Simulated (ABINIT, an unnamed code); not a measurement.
# Ca3BiN (Pm-3m): G0W0 on several meshes in ABINIT, part 2 of 2

How does the mesh move the gap of Ca3BiN (Pm-3m)?

ABINIT 10.8.3; LDA and many-body steps on it, plane waves. Known limits of the many-body steps: not at the basis limit; exchange with frozen shells missing; mesh may overstate the screening; screening runs away on this mesh; no spin-orbit coupling; coarse k mesh.

So far. Step 4 (2×2×2): The gap on the mesh goes from 0.34 eV to 1.17 eV, a correction of +0.83 eV. Step 5 (Empty states on the mesh, 4×4×4 mesh, 112 bands): On this mesh the gap is 0.337 eV.

### Step 7. 4×4×4

This step: G0W0 on LDA, plane waves, norm-conserving pseudopotentials.

run.abi reads:

```
acell 3*1.0 Angstrom
rprim 
  4.888400000000 0.000000000000 0.000000000000
  0.000000000000 4.888400000000 0.000000000000
  0.000000000000 0.000000000000 4.888400000000
ntypat 3
znucl 20 83 7
natom 5
typat 1 1 1 2 3
xred 
  0.000000000000 0.500000000000 0.500000000000
  0.500000000000 0.000000000000 0.500000000000
  0.500000000000 0.500000000000 0.000000000000
  0.000000000000 0.000000000000 0.000000000000
  0.500000000000 0.500000000000 0.500000000000
pp_dirpath "pseudos"
pseudos "Ca.upf, Bi.upf, N.upf"
ecut 36
ngkpt 4 4 4
nshiftk 1
shiftk 0 0 0
kptopt 1
chksymbreak 0
istwfk *1
occopt 1
irdwfk 1
optdriver 4
nband 102
gwcalctyp 0
ecutsigx 36
symsigma 1
nkptgw 1
kptgw 
  0.0000000000 0.0000000000 0.0000000000
bdgw 
  23 27
ecuteps 4.2
irdscr 1
ppmodel 1
indata_prefix "in"
outdata_prefix "out"
tmpdata_prefix "tmp"
```

Launch:

```
> OMP_NUM_THREADS=1 mpirun -n 4 abinit run.abi > log
```

Numbers of over 12 decimals in the logs are rounded to 6 here.

What it wrote:

```text
.Version 10.8.3 of ABINIT. v10.8.2 released Aug 2026.

 Symmetries : space group Pm -3 m (#221); Bravais cP (primitive cubic)
[... echo of the input left out ...]
== DATASET  1 ==================================================================
-   mpi_nproc: 4, omp_nthreads: 1 (-1 if OMP is not activated)

--- !DatasetInfo
iteration_state: {dtset: 1, }
dimensions: {natom: 5, nkpt: 10, mband: 102, nsppol: 1, nspinor: 1, nspden: 1, mpw: 8217, }
cutoff_energies: {ecut:  36.0, pawecutdg:  -1.0, }
electrons: {nelect:   5.00000000E+01, charge:   0.00000000E+00, occopt:   1.00000000E+00, tsmear:   1.00000000E-02, }

 SIGMA: Calculation of the GW corrections

 Based on a program developped by R.W. Godby, V. Olevano, G. Onida, and L. Reining.
 Incorporated in ABINIT by V. Olevano, G.-M. Rignanese, and M. Torrent.
.Using double precision arithmetic ; gwpc =  8

[... cell and pseudopotentials left out ...]
--------------------------------------------------------------------------------

 ==== K-mesh for the wavefunctions ====
 Number of points in the irreducible wedge :    10
[... list of points left out ...]
 Together with 48 symmetry operations and time-reversal symmetry
 yields    64 points in the full Brillouin Zone.

 ==== Q-mesh for screening function ====
 Number of points in the irreducible wedge :    10
[... list of points left out ...]
 Together with 48 symmetry operations and time-reversal symmetry
 yields    64 points in the full Brillouin Zone.

 vcoul_init : cutoff-mode = AUXILIARY_FUNCTION
 q-points for optical limit:   1
     1)      0.000010    0.000020    0.000030
 setmesh: FFT mesh size selected  =    50x   50x   50
          total number of points  =       125000

 Number of electrons calculated from density =   50.0000; Expected =   50.0000
[...]
number of q-points in IBZ                          10
 number of symmetry operations                      48
 number of k-points in BZ                           64
 number of q-points in BZ                           64
 number of frequencies for dSigma/dE                 9
 frequency step for dSigma/dE [eV]                0.25
 number of omega for Sigma on real axis              0
 max omega for Sigma on real axis  [eV]           0.00
 zcut for avoiding poles [eV]                     0.10

 EPSILON^-1 parameters (SCR file):
 dimension of the eps^-1 matrix on file            341
 dimension of the eps^-1 matrix used               341
 number of plane-waves for wavefunctions          8217
 number of bands                                   102
 number of q-points in IBZ                          10
 number of frequencies                               2
 number of real frequencies                          1
 number of imag frequencies                          1

 matrix elements of self-energy operator (all in [eV])

 Perturbative Calculation

--- !SelfEnergy_ee
iteration_state: {dtset: 1, }
kpoint     : [   0.000,    0.000,    0.000, ]
spin       : 1
KS_gap     :    0.337
QP_gap     :    1.217
Delta_QP_KS:    0.880
data: !SigmaeeData |
     Band     E0 <VxcDFT>   SigX SigC(E0)      Z dSigC/dE  Sig(E)    E-E0       E
       23   6.020 -13.564 -15.777   2.146   0.771  -0.297 -13.616  -0.053   5.967
       24   6.020 -13.564 -15.777   2.146   0.771  -0.297 -13.616  -0.053   5.967
       25   6.020 -13.564 -15.777   2.146   0.771  -0.297 -13.616  -0.053   5.967
       26   6.357 -10.088  -5.392  -3.654   0.794  -0.259  -9.260   0.828   7.184
       27   6.357 -10.088  -5.392  -3.654   0.794  -0.259  -9.260   0.828   7.184

== END DATASET(S) ==============================================================
================================================================================

 -outvars: echo values of variables after computation  --------
           etotal      0.0000000000E+00
            nband         102
             nkpt          10
          spgroup         221
 [... the other variables as echoed above ...]

 Calculation completed.
```

Hardware: 4 MPI ranks of Arm Neoverse V1, shared host.

Numbers from this step:

```
G0W0 gap on the points computed              : 1.217 eV
starting gap on the mesh                     : 0.3369 eV
k of the valence top                         : 0, 0, 0
k of the conduction bottom                   : 0, 0, 0
Z at the valence top                         : 0.771
Z at the conduction bottom                   : 0.794
least direct G0W0 gap on the computed points : 1.217 eV
```

Against G0W0 in ABINIT (2×2×2 mesh, 102 bands, screening to 114.3 eV, Godby-Needs plasmon pole), the gap moves by +0.048 eV.

### Step 8. The runs together

```tsv
run	mesh	bands	screening cutoff (eV)	DFT gap (eV)	gap on the mesh (eV)	direct (eV)	ε∞ used
2×2×2	2×2×2	102	114.3	0.337	1.169	1.169	309.89
4×4×4	4×4×4	102	114.3	0.337	1.217	1.217	52.35
```

### Step 9. Summary of results

```
2×2×2        : 1.169 eV
4×4×4        : 1.217 eV
known limits : not at the basis limit; exchange with frozen shells missing; mesh may overstate the screening; screening runs away on this mesh; no spin-orbit coupling; coarse k mesh
```

In words: 4×4×4: +0.048 eV against 2×2×2. Bands and cutoff are finite, so the gap is not at the basis limit. The miss can reach some tenths of an eV and take either sign; the mesh is an error of its own. In the G0W0 runs levels were corrected at 1 k point alone, so a gap called «on the mesh» is the least over those, and an edge elsewhere would be missed. The 2×2×2 mesh is coarse for this cell, which bears on the long-range parts of exchange and screening. Where an edge is built on 6p states of lead, bismuth or thallium, scalar-relativistic gaps usually stand too wide, by a few tenths to over one eV. The norm-conserving file of at least one element keeps a d shell over frozen s and p shells of the same row. Exchange with those shells is missing from the self-energy, an error of 0.3 to 0.9 eV in cases checked, whose sign depends on which edge lies on those atoms. For the LDA start: The RPA ε∞ on this mesh reaches over 25; with a narrow direct gap a coarse mesh can overstate it, and the correction is then too small. For the LDA start: On this mesh the RPA ε∞ passes 90, more than nearly any semiconductor shows; a coarse mesh does this where one point with a narrow direct gap carries much weight. The screening is then too strong, and the G0W0 gap should not be taken as the material's. The many-body steps are scalar-relativistic: spin-orbit coupling is not in them.

[Paths, hosts, dates, memory and timing lines, banners, echoed tables and standing remarks are left out of the program output.]

[Logs are printed without paths, hosts, clocks, repeated set-up lines and the standing remarks that a program may print on its own settings, such as how far it seeks lower states.]

[Runs of the session that timed out or met a known fault of the program may be left out.]

[Hosts, paths, dates, database ids (printed as entryN), source tags and the programs' standing remarks are cut or masked in the printed files.]

[G0W0 gaps are taken among the corrected bands and points alone; a level outside them can change the order at an edge.]

[Where the unnamed code stands beside ABINIT at settings called matched, ABINIT's density can come from a denser mesh and the files from another edition; pairs whose starting gaps differed by over 0.03 eV were left out, so agreement reads better than it is.]
